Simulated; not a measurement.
# The energy per atom of Li7Ge2 (Cmmm)

A reference phase for chemical potentials: Li7Ge2 (Cmmm).

Main program and level: unnamed code; plane-wave PAW DFT, PBEsol; relaxation of a reference phase for chemical potentials; PAW set soft_1.

## (1) The structure

Symmetry: Cmmm, No. 65, orthorhombic system. Conventional cell: a = 9.114 Å, b = 13.072 Å, c = 4.458 Å, α = 90.00°, β = 90.00°, γ = 90.00°. Nearest to Li lie 4 Li at 2.52 to 2.65 Å and 3 Ge at 2.67 to 2.69 Å. Nearest to Li lie 4 Ge at 2.63 Å and 4 Li at 2.69 Å. Nearest to Li lie 8 Li at 2.52 to 2.66 Å. Nearest to Li lie 4 Li at 2.53 to 2.66 Å and 4 Ge at 2.77 to 2.80 Å. Nearest to Li lie 6 Li at 2.63 to 2.80 Å and 4 Ge at 2.66 to 2.94 Å. Nearest to Li lie 7 Li at 2.53 to 2.80 Å and 2 Ge at 2.68 to 2.89 Å. Farther neighbours are not listed.

## (2) Reference phase

Lattice and positions are set free, within the symmetry that the program keeps.

File pbesol/input.yaml:

```yaml
crystal:
  lattice:
    - [4.5567907, -6.5361359, 0.0]
    - [4.5567907, 6.5361359, 0.0]
    - [0.0, 0.0, 4.4575582]
  atoms:
    - { symbol: Li, position: [0.49937494, 0.81603869, 0.5] }
    - { symbol: Li, position: [0.50062506, 0.18396131, 0.5] }
    - { symbol: Li, position: [0.81603869, 0.49937494, 0.5] }
    - { symbol: Li, position: [0.18396131, 0.50062506, 0.5] }
    - { symbol: Li, position: [0.0, 0.0, 0.0] }
    - { symbol: Li, position: [0.5, 0.5, 0.5] }
    - { symbol: Li, position: [0.33973786, 0.33973786, 0.0] }
    - { symbol: Li, position: [0.66026214, 0.66026214, 0.0] }
    - { symbol: Li, position: [0.8269418, 0.1730582, 0.5] }
    - { symbol: Li, position: [0.1730582, 0.8269418, 0.5] }
    - { symbol: Li, position: [0.02387575, 0.34523614, 0.0] }
    - { symbol: Li, position: [0.97612425, 0.65476386, 0.0] }
    - { symbol: Li, position: [0.34523614, 0.02387575, 0.0] }
    - { symbol: Li, position: [0.65476386, 0.97612425, 0.0] }
    - { symbol: Ge, position: [0.84582255, 0.84582255, 0.5] }
    - { symbol: Ge, position: [0.15417745, 0.15417745, 0.5] }
    - { symbol: Ge, position: [0.32009683, 0.67990317, 0.0] }
    - { symbol: Ge, position: [0.67990317, 0.32009683, 0.0] }
basis:
  ecutwfc: 420
  xc_grid: 2
hamiltonian:
  xc: pbesol
  pseudopotentials: { kind: paw, paw: { folder: soft_1 }, xc_functional: pbe }
kpoints:
  mp_grid: { grid: [5, 5, 9] }
scf:
  occupations: { method: fermi_dirac, width: 0.05 }
  max_iter: 150
output:
  forces: true
  stress: true
relax:
  f_tol: 0.01
  max_steps: 60
  cell: {}
checkpoint:
  write: "../pbesol.run"
  compress: false
  write_wavefunctions: false
  write_every: 100000
```

The run is started by

```
$ dft run input.yaml --threads 4 --pin off --max-ram 6594MiB --backend cpu --events-out ev --progress --plain --runs-dir out
```

Numbers of over 12 decimals in the logs are rounded to 6 here.

What it wrote:

```text
[... repeated set-up lines and file paths are left out, and long positions are rounded to six places ...]
Engine: dft, aarch64-unknown-linux-gnu
Pseudopotentials: kind: paw
Pseudopotential: Li, paw, valence charge 3, recommended cutoff 420 eV (normal), soft_1/Li.paw
Pseudopotential: Ge, paw, valence charge 14, recommended cutoff 420 eV (normal), soft_1/Ge.paw
Functional definition: PBEsol
  exchange = pbesol_x
  correlation = pbesol_c
Crystal: 18 atoms, lattice volume = 265.526 Å³
Basis set: ecut = 420 eV, 5193 PW (Γ), exchange–correlation on 108×108×60 points (8 copies of the dense FFT grid, shifted against one another)
Bands: 67, of which v1, the nominal top of the filled ones, is band 49 counted from 1 (48 counted from 0)
Symmetry: 8 space group operations
Space group: Cmmm (ITA 65), of the structure as read, at distance tolerance 6.4e-5 Å
k-points: 45 of 225
Non-local potential: Li, projectors of the file, l = 0: 3, l = 1: 2, l = 2: 1
Non-local potential: Ge, projectors of the file, l = 0: 2, l = 1: 2, l = 2: 3, l = 3: 1
PAW form: soft (Blöchl's): semilocal exchange-correlation on the pseudo side does not see the compensation charge
PAW frozen core: Ge, regenerated for the run's functional, and the local potential with it (the file was generated under x = pbe(κ = 0.804, μ = 0.219515), c = pbe(β = 0.066725))
PAW one-centre angular grid: Li, 110 points (default); XC on 64 Gauss nodes
PAW one-centre angular grid: Ge, 590 points (default); XC on 64 Gauss nodes
Initial density: superposition of atomic densities (chi_scale 0.1, normalization cell, long waves kept (reshape's long-wave potential 0.08 eV rms))
Initial wavefunctions: pseudopotential atomic-orbital guess
Functional: x = pbesol(κ = 0.804, μ = 0.123457), c = pbesol(β = 0.046)
SCF iter   1: F=—  HF=-19863.620641 eV  |F-HF|=—  |Δ(HF+E_count)|=         —  Δρ=3.25e-2  dr2=5.18e0  ethr=3.10e-3  ⟨swp⟩=6.8  Hψ=12704  notcnv=0  defer=155
preconditioner: auto → Kerker (q_TF=auto, 2.311 Å⁻¹)  [metal: Δε(μ)=0.057 eV  Ē_g=6.886 eV  σ=0.050 eV  W_gap=0.26  n_scr=56 (ndim 8)  ℏωp=12.5 eV  f_vac=0.000  D(μ)=2.23/eV (n_scr^D=6)]
SCF iter   2: F=—  HF=-19862.382728 eV  |F-HF|=—  |Δ(HF+E_count)|=    1.24e0  Δρ=1.82e-2  dr2=1.59e0  ethr=3.10e-3  ⟨swp⟩=2.1  Hψ=5043  notcnv=0  defer=405
SCF iter   3: F=—  HF=-19862.056779 eV  |F-HF|=—  |Δ(HF+E_count)|=   3.26e-1  Δρ=6.13e-3  dr2=2.35e-1  ethr=1.63e-3  ⟨swp⟩=3.1  Hψ=4603  notcnv=0  defer=405
SCF iter   4: F=—  HF=-19861.997573 eV  |F-HF|=—  |Δ(HF+E_count)|=   5.92e-2  Δρ=2.25e-3  dr2=4.39e-2  ethr=2.40e-4  ⟨swp⟩=3.0  Hψ=5735  notcnv=0  defer=403
SCF iter   5: F=—  HF=-19861.989015 eV  |F-HF|=—  |Δ(HF+E_count)|=   8.56e-3  Δρ=4.82e-4  dr2=1.96e-3  ethr=4.48e-5  ⟨swp⟩=2.0  Hψ=3602  notcnv=0  defer=403
SCF iter   6: F=—  HF=-19861.988828 eV  |F-HF|=—  |Δ(HF+E_count)|=   1.87e-4  Δρ=1.65e-4  dr2=1.74e-4  ethr=2.00e-6  ⟨swp⟩=2.0  Hψ=4173  notcnv=0  defer=403
SCF iter   7: F=—  HF=-19861.988760 eV  |F-HF|=—  |Δ(HF+E_count)|=   6.86e-5  Δρ=4.17e-5  dr2=1.26e-5  ethr=1.78e-7  ⟨swp⟩=2.0  Hψ=4186  notcnv=0  defer=403
SCF iter   8: F=—  HF=-19861.988719 eV  |F-HF|=—  |Δ(HF+E_count)|=   4.09e-5  Δρ=1.53e-5  dr2=1.58e-6  ethr=1.28e-8  ⟨swp⟩=2.0  Hψ=3958  notcnv=0  defer=403
SCF iter   9: F=—  HF=-19861.988718 eV  |F-HF|=—  |Δ(HF+E_count)|=   2.80e-7  Δρ=9.42e-6  dr2=2.99e-7  ethr=1.61e-9  ⟨swp⟩=2.0  Hψ=4355  notcnv=0  defer=403
SCF iter  10: F=-19861.988718 eV  HF=-19861.988718 eV  |F-HF|=1.72e-8  |Δ(HF+E_count)|=   4.20e-7  Δρ=2.64e-6  dr2=3.46e-8  ethr=1.02e-10  ⟨swp⟩=4.0  Hψ=8149  notcnv=0
SCF 1 converged in 10 iterations: F = -19861.988718 eV  dr2 = 3.46e-8
  greatest PAW one-centre occupation: 1.000 electrons in one spin orbital (limit 2), on the Li atom at site 4 (counted from 0), in its partial waves of l = 0
relax step   1: F+E_penalty+E_count = -19861.98871804 eV  Δ(F+E_penalty+E_count) = +0.000e0 eV  max|allowed force component| = 5.432e-2 eV/Å  Δτ_max = 0.0000 Å  P = -0.016 GPa  Ω = 265.526 Å³  (10 SCF iters, dr2 threshold 1.00e-7 eV, accepted)
[... the SCF cycles and remarks between the steps are left out from here to the last step ...]
relax step   2: F+E_penalty+E_count = -19861.98955820 eV  Δ(F+E_penalty+E_count) = -8.402e-4 eV  max|allowed force component| = 5.361e-2 eV/Å  Δτ_max = 0.0402 Å  P = +0.091 GPa  Ω = 264.788 Å³  energy of the carried Pulay correction = +3.118e-5 eV  (7 SCF iters, dr2 threshold 2.08e-7 eV, accepted)
relax step   3: F+E_penalty+E_count = -19861.99404492 eV  Δ(F+E_penalty+E_count) = -4.487e-3 eV  max|allowed force component| = 3.714e-3 eV/Å  Δτ_max = 0.0181 Å  P = +0.015 GPa  Ω = 265.355 Å³  energy of the carried Pulay correction = +7.235e-6 eV  (6 SCF iters, dr2 threshold 1.85e-7 eV, accepted)
Initial wavefunctions: pseudopotential atomic-orbital guess (no wavefunctions were taken with the density)
iter 1 solved again at ethr=1.92e-7 eV; its pass at ethr=3.10e-3 eV (dr2=1.88e-4 eV) is discarded
SCF iter   1: F=—  HF=-19861.993964 eV  |F-HF|=—  |Δ(HF+E_count)|=         —  Δρ=2.74e-5  dr2=1.45e-7  ethr=1.92e-7  ⟨swp⟩=4.1  Hψ=19509  notcnv=0  defer=1
SCF iter   2: F=—  HF=-19861.994038 eV  |F-HF|=—  |Δ(HF+E_count)|=   7.40e-5  Δρ=1.40e-5  dr2=5.91e-8  ethr=1.48e-10  ⟨swp⟩=2.2  Hψ=5281  notcnv=0  defer=1
SCF iter   3: F=—  HF=-19861.994038 eV  |F-HF|=—  |Δ(HF+E_count)|=   6.71e-7  Δρ=3.91e-6  dr2=1.82e-8  ethr=6.03e-11  ⟨swp⟩=1.0  Hψ=2995  notcnv=0  defer=1
SCF iter   4: F=—  HF=-19861.994037 eV  |F-HF|=—  |Δ(HF+E_count)|=   4.13e-8  Δρ=1.71e-6  dr2=2.68e-9  ethr=1.85e-11  ⟨swp⟩=2.0  Hψ=4485  notcnv=0  defer=1
SCF iter   5: F=-19861.994037 eV  HF=-19861.994037 eV  |F-HF|=1.78e-10  |Δ(HF+E_count)|=   1.08e-8  Δρ=2.03e-7  dr2=1.33e-10  ethr=1.00e-12  ⟨swp⟩=2.8  Hψ=9317  notcnv=0
SCF 4 converged in 5 iterations: F = -19861.994037 eV  dr2 = 1.33e-10
relax step   4: F+E_penalty+E_count = -19861.99403746 eV  Δ(F+E_penalty+E_count) = +7.464e-6 eV  max|allowed force component| = 3.685e-3 eV/Å  Δτ_max = 0.0000 Å  P = +0.015 GPa  Ω = 265.355 Å³  stress off target by 2.80e-2 GPa  SCF on the basis re-selected at this cell (its energy is not comparable with the rows above)  (5 SCF iters)
basis re-selected at this cell: Δ(F+E_penalty+E_count) = +7.464e-6 eV, ΔP = +0.000 GPa vs the last step (what re-selecting the basis moved, of the pressure what is left beyond the Pulay correction that the steps carried, after the strain that the cell walked [...]
SCF converged after 5 iterations
Free energy (F): -19861.994037 eV
Harris-Foulkes:  -19861.994037 eV  (|F-HF|=1.78e-10)
Internal energy: -19861.970963 eV  (E = F + TS)
E sigma→0 (E₀):  -19861.982500 eV
Entropy (-TS):   -0.023074 eV (-1.282 meV/atom)
Fermi energy:    4.679525 eV
--- Per-component energies (eV) ---
  E_band       = -1868.322252
  E_kinetic    = 604.804272
  E_local      = -11641.344215  (includes V_loc(G=0)·N_el)
  E_nonlocal   = 603.142894
  E_hartree    = 5192.302610
  E_xc         = -408.873239
  E_vxc        = -422.556393  (∫ρ·V_xc dr)
  E_paw        = -8206.308579  (= ΣΔE_a)
  E_vpaw       = -1396.978225  (= ΣTr[D̂ρ^β])
  E_aug_tail   = 0.003647  (compensation charges beyond the density's cutoff)
  E_ewald      = -6009.370105
  E_core_change = 3.671751  (= ΣΔE_core)
  E_smearing   = -0.023074  (= −TS)
  E_closure    = 0.000000  (closes the sum)
  Σ components = -19861.994037   (vs F -19861.994037, Δ=0.00e0)
--- Forces (eV/Å), atoms counted from 1 ---
  atom   1  Li    -0.00264480    -0.00041032    -0.00000000
  atom   2  Li     0.00264480     0.00041032     0.00000000
  atom   3  Li    -0.00264480     0.00041032     0.00000000
  atom   4  Li     0.00264480    -0.00041032     0.00000000
  atom   5  Li     0.00000000    -0.00000000     0.00000000
  atom   6  Li     0.00000000     0.00000000     0.00000000
  atom   7  Li     0.00147855    -0.00000000    -0.00000000
  atom   8  Li    -0.00147855     0.00000000     0.00000000
  atom   9  Li    -0.00000000     0.00208002     0.00000000
  atom  10  Li     0.00000000    -0.00208002    -0.00000000
  atom  11  Li    -0.00368480     0.00154241     0.00000000
  atom  12  Li     0.00368480    -0.00154241    -0.00000000
  atom  13  Li    -0.00368480    -0.00154241     0.00000000
  atom  14  Li     0.00368480     0.00154241    -0.00000000
  atom  15  Ge    -0.00094508     0.00000000     0.00000000
  atom  16  Ge     0.00094508    -0.00000000    -0.00000000
  atom  17  Ge     0.00000000     0.00129829    -0.00000000
  atom  18  Ge    -0.00000000    -0.00129829     0.00000000
  max |Σ_I F_I| component: 8.67e-19 eV/Å
--- Stress (GPa, compression-positive) ---
        0.017298      -0.000000       0.000000
       -0.000000      -0.001201       0.000000
        0.000000       0.000000       0.027964
  P = ⅓ Tr σ = 0.0147 GPa (0.147 kbar)
--- Relaxed structure (3 steps of the walk, 3 accepted, 1 SCFs on fresh bases) ---
  F+E_penalty+E_count = -19861.99403746 eV   max|allowed force component| = 3.685e-3 eV/Å   (the final SCF, on the basis selected at the relaxed cell)
  cell:  # Å, volume = 265.3546 Å³
    - [4.556160, -6.552354, 0]
    - [4.556160, 6.552354, 0]
    - [0, 0, 4.444268]
  atoms:
    - { symbol: Li, position: [0.500620, 0.816820, 0.5] }
    - { symbol: Li, position: [0.499380, 0.183180, 0.5] }
    - { symbol: Li, position: [0.816820, 0.500620, 0.5] }
    - { symbol: Li, position: [0.183180, 0.499380, 0.5] }
    - { symbol: Li, position: [0, 0, 0] }
    - { symbol: Li, position: [0.5, 0.5, 0.5] }
    - { symbol: Li, position: [0.339948, 0.339948, 0] }
    - { symbol: Li, position: [0.660052, 0.660052, 0] }
    - { symbol: Li, position: [0.827506, 0.172494, 0.5] }
    - { symbol: Li, position: [0.172494, 0.827506, 0.5] }
    - { symbol: Li, position: [0.021121, 0.343224, 0] }
    - { symbol: Li, position: [0.978879, 0.656776, 0] }
    - { symbol: Li, position: [0.343224, 0.021121, 0.0] }
    - { symbol: Li, position: [0.656776, 0.978879, 0.0] }
    - { symbol: Ge, position: [0.845435, 0.845435, 0.5] }
    - { symbol: Ge, position: [0.154565, 0.154565, 0.5] }
    - { symbol: Ge, position: [0.321248, 0.678752, 0] }
    - { symbol: Ge, position: [0.678752, 0.321248, 0] }
```

Elapsed: 61 s, on 4 threads of Arm Neoverse V1, shared host; peak memory 1.1 GiB; 3.9 min of CPU time.

Step by step:

```tsv
step	energy less that of the first step (eV)	largest force component (eV/Å)	pressure (GPa)	volume (Å³)
1	0.0000	0.0543	-0.02	265.53
2	-0.0008	0.0536	0.09	264.79
3	-0.0053	0.0037	0.01	265.35
4*	-0.0053	0.0037	0.01	265.35
```

Relaxation steps marked * repeat the geometry before them on a plane-wave basis chosen anew for their cell, so energy and pressure can jump there.

Forces are held to the 8 operations that the run works with; a distortion that breaks them can't arise in this run.

```tsv
conventional cell, symmetrised	before	after	change
a (Å)	9.114	9.112	-0.0 %
b (Å)	13.072	13.105	+0.2 %
c (Å)	4.458	4.444	-0.3 %
volume (Å³/atom)	14.75	14.74	-0.1 %
```

The atoms that moved most (Å, as changes of fractional coordinates times the final cell):

```tsv
atom	dx	dy	dz	length
Li14	0.022	0.005	0.000	0.022
Li12	0.022	-0.005	0.000	0.022
Li11	-0.022	0.005	0.000	0.022
Li13	-0.022	-0.005	0.000	0.022
Ge18	0.000	0.015	0.000	0.015
Ge17	0.000	-0.015	0.000	0.015
Li1	0.009	-0.003	0.000	0.010
Li3	0.009	0.003	0.000	0.010
```

The relaxed structure:

```
Li Ge
1.0
     4.55616   -6.55235    0.00000
     4.55616    6.55235    0.00000
     0.00000    0.00000    4.44427
Li Ge
14 4
Direct
  0.50062 0.81682 0.50000
  0.49938 0.18318 0.50000
  0.81682 0.50062 0.50000
  0.18318 0.49938 0.50000
  0.00000 0.00000 0.00000
  0.50000 0.50000 0.50000
  0.33995 0.33995 0.00000
  0.66005 0.66005 0.00000
  0.82751 0.17249 0.50000
  0.17249 0.82751 0.50000
  0.02112 0.34322 0.00000
  0.97888 0.65678 0.00000
  0.34322 0.02112 0.00000
  0.65678 0.97888 0.00000
  0.84543 0.84543 0.50000
  0.15457 0.15457 0.50000
  0.32125 0.67875 0.00000
  0.67875 0.32125 0.00000
```

Numbers from this step:

* energy per atom on the program's zero: -1103.4435 eV

The relaxation ends with a largest force component of 0.0037 eV/Å and a pressure of 0.01 GPa.

## (3) Outcome

| Quantity | Value |
| --- | --- |
| formation energy from Li (bcc) and Ge (diamond) | -0.334 eV/atom |
| volume per atom, start and end | 14.75 and 14.74 Å³ |
| cell vectors at the end, lengths | 7.981, 7.981, 4.444 Å |

**Reading.** The cell shrank by 0.1 % in volume. From the first step to the last the energy fell by 0.005 eV, across changes of basis, and the largest move was 0.022 Å (Li12 and 3 other atoms alike). The energy per atom is on the program's own zero and has a meaning only in differences between runs alike.

[Logs are printed without paths, hosts, clocks, repeated set-up lines and the standing remarks that a program may print on its own settings, such as how far it seeks lower states.]

[Elemental Th, Pa, Ac and Ra were run at their measured lattice, without relaxation.]

[Hosts, paths, dates, database ids (printed as entryN), source tags and the programs' standing remarks are cut or masked in the printed files.]
